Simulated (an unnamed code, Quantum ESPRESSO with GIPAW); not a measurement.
## TlF: NMR parameters from first principles

Wanted: NMR shieldings for each site of TlF.

Method: DFT, PBEsol, plane-wave PAW (pslibrary 1.0.0 recipes), scalar-relativistic, GIPAW; a patched development version of the program, in Quantum ESPRESSO with GIPAW 8.0dev (patched build).

## Step 1: Starting point

It takes space group P4/nmm (No. 129, tetragonal). The conventional cell has a = 3.639 Å, b = 3.639 Å, c = 5.967 Å, α = 90.00°, β = 90.00°, γ = 90.00°. Nearest to Tl lie 1 F at 2.44 Å. F has 1 Tl at 2.44 Å nearest. Farther neighbours and most contacts between anions are not listed. That group holds within 0.01 Å; judged at 0.001 Å it is Aem2 (No. 39).

The cell is a computed entry of the Materials Project; it need not be the form that is stable at ambient conditions.

This structure had its atoms and cell relaxed beforehand (DFT, PBEsol, plane-wave PAW (pslibrary 1.0.0 recipes), Quantum ESPRESSO with GIPAW), starting from the database entry, since shieldings follow bond lengths closely.

## Step 2: Ground state

The shielding is a linear response of the occupied states, which this run provides. It is converged far beyond what an energy needs, since the response uses the wavefunctions themselves. No empty states are asked for: the response is solved without them. The mesh has a spacing of 0.22 Å⁻¹ at most. The PAW files were made with ld1.x from the pslibrary 1.0.0 recipes, with GIPAW reconstruction switched on (the recipe of F slightly mended, as the packaged one fails to give a sound file).

scf.in reads:

```
&control
  calculation = 'scf'
  prefix = 'x'
  outdir = './tmp/'
  pseudo_dir = './'
/
&system
  ibrav = 0
  nat = 4
  ntyp = 2
  ecutwfc = 55
  ecutrho = 330
  nbnd = 20
/
&electrons
  conv_thr = 1.0d-10
  mixing_beta = 0.7
  electron_maxstep = 100
/
ATOMIC_SPECIES
  Tl 204.380 Tl.pbesol-dn-kjpaw_psl.1.0.0-gipaw.UPF
  F 18.998 F.pbesol-n-kjpaw_psl.1.0.0-gipaw.UPF
CELL_PARAMETERS angstrom
  5.96693327 0.00000000 -0.00000000
  -0.00000000 2.57352207 2.57305728
  0.00000000 -2.57352207 2.57305728
ATOMIC_POSITIONS crystal
  Tl 0.76599570 0.95926725 0.45926725
  Tl 0.23400430 0.45926725 0.95926725
  F 0.35725921 0.95873275 0.45873275
  F 0.64274079 0.45873275 0.95873275
K_POINTS automatic
  5 8 8 0 0 0
```

Run with:

```
$ mpirun -np 4 pw.x -nk 4 -in scf.in > scf.out
```

What it wrote:

```text
using ibrav=0 with symmetry is DISCOURAGED, use correct ibrav instead

     bravais-lattice index     =            0
     lattice parameter (alat)  =      11.2759  a.u.
     unit-cell volume          =     533.2798 (a.u.)^3
     number of atoms/cell      =            4
     number of atomic types    =            2
     number of electrons       =        40.00
     number of Kohn-Sham states=           20
     kinetic-energy cutoff     =      55.0000  Ry
     charge density cutoff     =     330.0000  Ry
     scf convergence threshold =      1.0E-10
     mixing beta               =       0.7000
     number of iterations used =            8  plain     mixing
     Exchange-correlation= SLA-PW-PSX-PSC
                           (   1   4  10   8   0   0   0)
[...]
Tl               13.00   204.38000     Tl( 1.00)
     F                 7.00    18.99800     F ( 1.00)

      4 Sym. Ops. (no inversion) found ( 2 have fractional translation)
[...]
number of k points=    63
[...]
Dense  grid:    53937 G-vectors     FFT dimensions: (  72,  40,  40)

     Smooth grid:    29337 G-vectors     FFT dimensions: (  54,  36,  36)

     Initial potential from superposition of free atoms

     starting charge      39.9912, renormalised to      40.0000
     Starting wfcs are   26 randomized atomic wfcs

     Self-consistent Calculation

     iteration #  1     ecut=    55.00 Ry     beta= 0.70
     Davidson diagonalization with overlap
     ethr =  1.00E-02,  avg # of iterations =  1.0

     total energy              =   -1769.12161263 Ry
     estimated scf accuracy    <       0.54193106 Ry

     iteration #  2     ecut=    55.00 Ry     beta= 0.70
     Davidson diagonalization with overlap
     ethr =  1.35E-03,  avg # of iterations =  4.5

     total energy              =   -1769.11557502 Ry
     estimated scf accuracy    <       1.62055015 Ry

     iteration #  3     ecut=    55.00 Ry     beta= 0.70
     Davidson diagonalization with overlap
     ethr =  1.35E-03,  avg # of iterations =  3.1

     total energy              =   -1769.41786080 Ry
     estimated scf accuracy    <       0.00777720 Ry

[...]
total energy              =   -1769.42071796 Ry
[...]
iteration # 13     ecut=    55.00 Ry     beta= 0.70
     Davidson diagonalization with overlap
     ethr =  5.42E-13,  avg # of iterations =  2.8

     total energy              =   -1769.42071796 Ry
     estimated scf accuracy    <          2.1E-10 Ry

     iteration # 14     ecut=    55.00 Ry     beta= 0.70
     Davidson diagonalization with overlap
     ethr =  5.13E-13,  avg # of iterations =  2.0

     End of self-consistent calculation
     [one-electron energies left out]

!    total energy              =   -1769.42071796 Ry
     total all-electron energy =    -81360.801667 Ry
     estimated scf accuracy    <          1.0E-11 Ry

     The total energy is the sum of the following terms:
     one-electron contribution =     -84.67091312 Ry
     hartree contribution      =      77.97248857 Ry
     xc contribution           =     -83.21774945 Ry
     ewald contribution        =    -230.45471151 Ry
     one-center paw contrib.   =   -1449.04983245 Ry

     convergence has been achieved in  14 iterations
[...]
JOB DONE.
```

The job ended after 20 s (4 MPI ranks of Intel Xeon 6975P-C (Granite Rapids), shared host; peak memory 0.69 GiB).

It converged in 14 cycles to an estimated accuracy of 1e-11 Ry, on 63 irreducible k-points.

## Step 3: GIPAW: job nmr

A uniform field breaks periodicity, so gipaw.x applies it as a wave of small q and takes the limit. It solves for the first-order states, builds the induced current and gets the field at each nucleus by Biot–Savart; the PAW spheres add what the smooth waves miss near the nuclei. pawproj makes the reconstruction use the PAW data sets' own projectors.

nmr.in reads:

```
&inputgipaw
  job = 'nmr'
  prefix = 'x'
  tmp_dir = './tmp/'
  restart_mode = 'from_scratch'
  verbosity = 'low'
  q_gipaw = 0.01
  spline_ps = .true.
  conv_threshold = 1.0d-14
  use_nmr_macroscopic_shape = .false.
  pawproj(1) = .true.
  pawproj(2) = .true.
/
```

Run with:

```
$ mpirun -np 4 gipaw.x -in nmr.in > nmr.out
```

What it wrote:

```text
[banner, memory and clock lines left out]
[a note of our patched build left out]

     Parallelizing q-star over 1 images

     IMPORTANT: XC functional enforced from input :
     Exchange-correlation= PBESOL
                           (   1   4  10   8   0   0   0)
     Any further DFT definition will be discarded
     Please, verify this is what you really want

[...]
alpha_pv=     42.1774 eV

     spline_ps is .false., expect some extrapolation errors

     q-space interpolation up to    66.00 Rydberg

     GIPAW job: nmr
     NMR macroscopic correction: no
[...]
Computing the magnetic susceptibility     isolve=0    ethr=  0.1000E-13
     Starting from scratch
     k-point #    1 of    63      pool #  1    cpu time:       1.2
[...]
End of magnetic susceptibility calculation

     f-sum rule (1st term):
           -36.7916          0.0000          0.0000
             0.0000        -36.7878         -0.0000
             0.0000         -0.0000        -36.7878

     f-sum rule (2nd term):
            -0.7270         -0.0000          0.0000
             0.0000         -0.7314          0.0000
             0.0000          0.0000         -0.7314

     f-sum rule (should be   -37.5129):
           -37.5186         -0.0000          0.0000
             0.0000        -37.5192         -0.0000
             0.0000         -0.0000        -37.5192

[... susceptibilities left out ...]
     Contributions to the NMR chemical shifts: -------------------------------

     Macroscopic shape contribution in ppm:                    0.00
             0.0000          0.0000          0.0000
             0.0000          0.0000          0.0000
             0.0000          0.0000          0.0000

     Core contribution in ppm:

     Atom  1  Tl  pos: (  0.765996  0.215649  0.611700)  core sigma:       10872.06
     Atom  2  Tl  pos: (  0.234004 -0.215649  0.611700)  core sigma:       10872.06
     Atom  3  F   pos: (  0.357259  0.215649  0.611239)  core sigma:         305.83
     Atom  4  F   pos: (  0.642741 -0.215649  0.611239)  core sigma:         305.83

     Bare contribution in ppm:

     Atom  1  Tl  pos: (  0.765996  0.215649  0.611700)  bare sigma:         124.22
[...]
Atom  2  Tl  pos: (  0.234004 -0.215649  0.611700)  bare sigma:         124.22
[...]
Atom  3  F   pos: (  0.357259  0.215649  0.611239)  bare sigma:          53.75
[...]
Atom  4  F   pos: (  0.642741 -0.215649  0.611239)  bare sigma:          53.75
[...]
Diamagnetic contribution in ppm:

     Atom  1  Tl  pos: (  0.765996  0.215649  0.611700)  dia sigma:          31.81
[...]
Atom  2  Tl  pos: (  0.234004 -0.215649  0.611700)  dia sigma:          31.81
[...]
Atom  3  F   pos: (  0.357259  0.215649  0.611239)  dia sigma:          42.47
[...]
Atom  4  F   pos: (  0.642741 -0.215649  0.611239)  dia sigma:          42.47
[...]
Paramagnetic contribution in ppm:

     Atom  1  Tl  pos: (  0.765996  0.215649  0.611700)  para sigma:         103.57
[...]
Atom  2  Tl  pos: (  0.234004 -0.215649  0.611700)  para sigma:         103.57
[...]
Atom  3  F   pos: (  0.357259  0.215649  0.611239)  para sigma:          62.28
[...]
Atom  4  F   pos: (  0.642741 -0.215649  0.611239)  para sigma:          62.28
[...]
Paramagnetic US occ-occ contribution in ppm:

     Atom  1  Tl  pos: (  0.765996  0.215649  0.611700)  para_oo sigma:          -5.57
[...]
Atom  2  Tl  pos: (  0.234004 -0.215649  0.611700)  para_oo sigma:          -5.57
[...]
Atom  3  F   pos: (  0.357259  0.215649  0.611239)  para_oo sigma:           0.34
[...]
Atom  4  F   pos: (  0.642741 -0.215649  0.611239)  para_oo sigma:           0.34
[...]
Paramagnetic US L_R Q_R contribution in ppm:

     Atom  1  Tl  pos: (  0.765996  0.215649  0.611700)  para_lq sigma:       -2016.17
[...]
Atom  2  Tl  pos: (  0.234004 -0.215649  0.611700)  para_lq sigma:       -2016.17
[...]
Atom  3  F   pos: (  0.357259  0.215649  0.611239)  para_lq sigma:        -347.79
[...]
Atom  4  F   pos: (  0.642741 -0.215649  0.611239)  para_lq sigma:        -347.79
[...]
Total NMR chemical shifts in ppm: ---------------------------------------
     (adopting the Simpson convention for anisotropy and asymmetry)-----------

     Atom  1  Tl  pos: (  0.765996  0.215649  0.611700)  Total sigma:        9109.93
          9346.9389          0.0000         -1.7515
            -0.0000       8991.2091         -0.0000
            -1.5097         -0.0000       8991.6401

     Tl      1    anisotropy:    355.53    eta:    0.0018
[...]
Atom  2  Tl  pos: (  0.234004 -0.215649  0.611700)  Total sigma:        9109.93
[... its tensor is left out ...]
     Atom  3  F   pos: (  0.357259  0.215649  0.611239)  Total sigma:         116.87
           122.5202          0.0000          0.2656
            -0.0000        114.0227          0.0000
             0.2775          0.0000        114.0572

     F       3    anisotropy:      8.49    eta:    0.0046
[...]
Atom  4  F   pos: (  0.642741 -0.215649  0.611239)  Total sigma:         116.87
[... its tensor is left out ...]
```

It took 5.3 min on 4 MPI ranks; peak memory 0.35 GiB; 21 min of CPU time.

The f-sum rule is met to 0.0063 of 37.5 (0.02 %). Converged shieldings require that this miss be small, but a small miss does not prove them.

From the symmetric part of each tensor, with principal values σ11 ≤ σ22 ≤ σ33: σ_iso is their mean, the span is σ33 − σ11 and the skew 3(σ_iso − σ22)/span. (gipaw.x prints an anisotropy in another convention.)

| site | atom no. | atoms in cell | σ_iso (ppm) | span (ppm) | skew |
| --- | --- | --- | --- | --- | --- |
| Tl | 1 | 2 | 9110 | 356 | 1.00 |
| F | 3 | 2 | 116.9 | 8.5 | 0.99 |

The macroscopic shape term is switched off. For a spherical sample the valence susceptibility of this run would add about 13 ppm to every site, a rough estimate, since the susceptibility converges slowly and lacks part of the PAW terms. Differences within the crystal don't depend on it, but shieldings of different compounds can't be compared to better than a few ppm without it.

In this run the largest span among the lighter atoms is that of F (site symmetry m), with principal values 114.0, 114.0 and 122.5 ppm.

How the isotropic values are made up (ppm). The core part is that of the free atom's core; bare is the current of the smooth valence states; the last two are what the PAW spheres add to the diamagnetic and the paramagnetic current:

| site | core | bare | reconstruction, dia | reconstruction, para |
| --- | --- | --- | --- | --- |
| Tl | 10872.1 | 124.2 | 31.8 | -1918.2 |
| F | 305.8 | 53.7 | 42.5 | -285.2 |

## Step 4: NMR parameters by site

Covalently bonded atoms count as neighbours within 1.18 times the sum of their radii. Otherwise a cation's neighbours lie within 1.2 times its shortest bond (1.3 for large cations, each anion's radius taken off where they differ), and an anion's are the cations that count it.

| site | atom no. | atoms in cell | surroundings | bonds (Å) | σ_iso (ppm) |
| --- | --- | --- | --- | --- | --- |
| Tl | 1 | 2 | TlF5 | 2.44 to 2.68 | 9110 |
| F | 3 | 2 | bound to Tl5 | 2.44 to 2.68 | 116.9 |

Simulated spectrum: 205Tl static powder, 20 T (499.5 MHz), lines broadened by 7.1 ppm; the axis counts ppm from the isotropic position of Tl, as −Δσ; rigid lattice, with dipolar and J couplings left out.

| offset (ppm) | intensity |
| --- | --- |
| 161 | 0.00 |
| 148 | 0.00 |
| 134 | 0.01 |
| 120 | 0.56 |
| 116 | 1.00 |
| 108 | 0.58 |
| 94 | 0.38 |
| 80 | 0.30 |
| 68 | 0.26 |
| 54 | 0.23 |
| 40 | 0.21 |
| 28 | 0.19 |
| 14 | 0.18 |
| 0 | 0.17 |
| -13 | 0.16 |
| -26 | 0.15 |
| -40 | 0.15 |
| -53 | 0.14 |
| -66 | 0.13 |
| -80 | 0.13 |
| -93 | 0.13 |
| -106 | 0.12 |
| -120 | 0.12 |
| -133 | 0.12 |
| -147 | 0.11 |
| -160 | 0.11 |
| -173 | 0.11 |
| -187 | 0.10 |
| -200 | 0.10 |
| -213 | 0.10 |
| -227 | 0.10 |
| -240 | 0.02 |
| -253 | 0.00 |
| -267 | 0.00 |
| -280 | 0.00 |

Most prominent maxima (ppm: height): 116: 1.00.

## Step 5: Outcome

| Quantity | Value |
| --- | --- |
| 19F shielding without shape term | 116.9 ppm |
| 205Tl shielding without shape term | 9110 ppm |

What this shows: 19F has one site (bound to Tl5), with isotropic shielding 116.9 ppm (shape term left out). A shift needs a reference, δ = σ_ref − σ, fixed on measured compounds; for 19F of this kind at this level too few were at hand, or they scattered too widely about a line, so none is given. No sound run at another cutoff or mesh is at hand, so convergence rests on the f-sum rule and on experience with these files. Spin-orbit coupling is missing, which matters for Tl and for the light atoms bound to such centres. The scalar-relativistic files are used with non-relativistic response operators, which weighs most on the heavy atoms' own shieldings. This build of gipaw.x prints that it is not audited and that its numbers are no references by themselves. It also reports spline_ps as false although the input sets it; why was not traced.

[Banner, clock, file and message-heading lines were taken out of the pw.x and gipaw.x logs.]

[Logs are printed without paths, hosts, clocks, repeated set-up lines and the standing remarks that a program may print on its own settings, such as how far it seeks lower states.]

[Hosts, paths, dates, database ids (printed as entryN), source tags and the programs' standing remarks are cut or masked in the printed files.]

[Where no reference line passes its bar on scatter, no shift is given, so a measured shift of this compound may stand uncompared.]
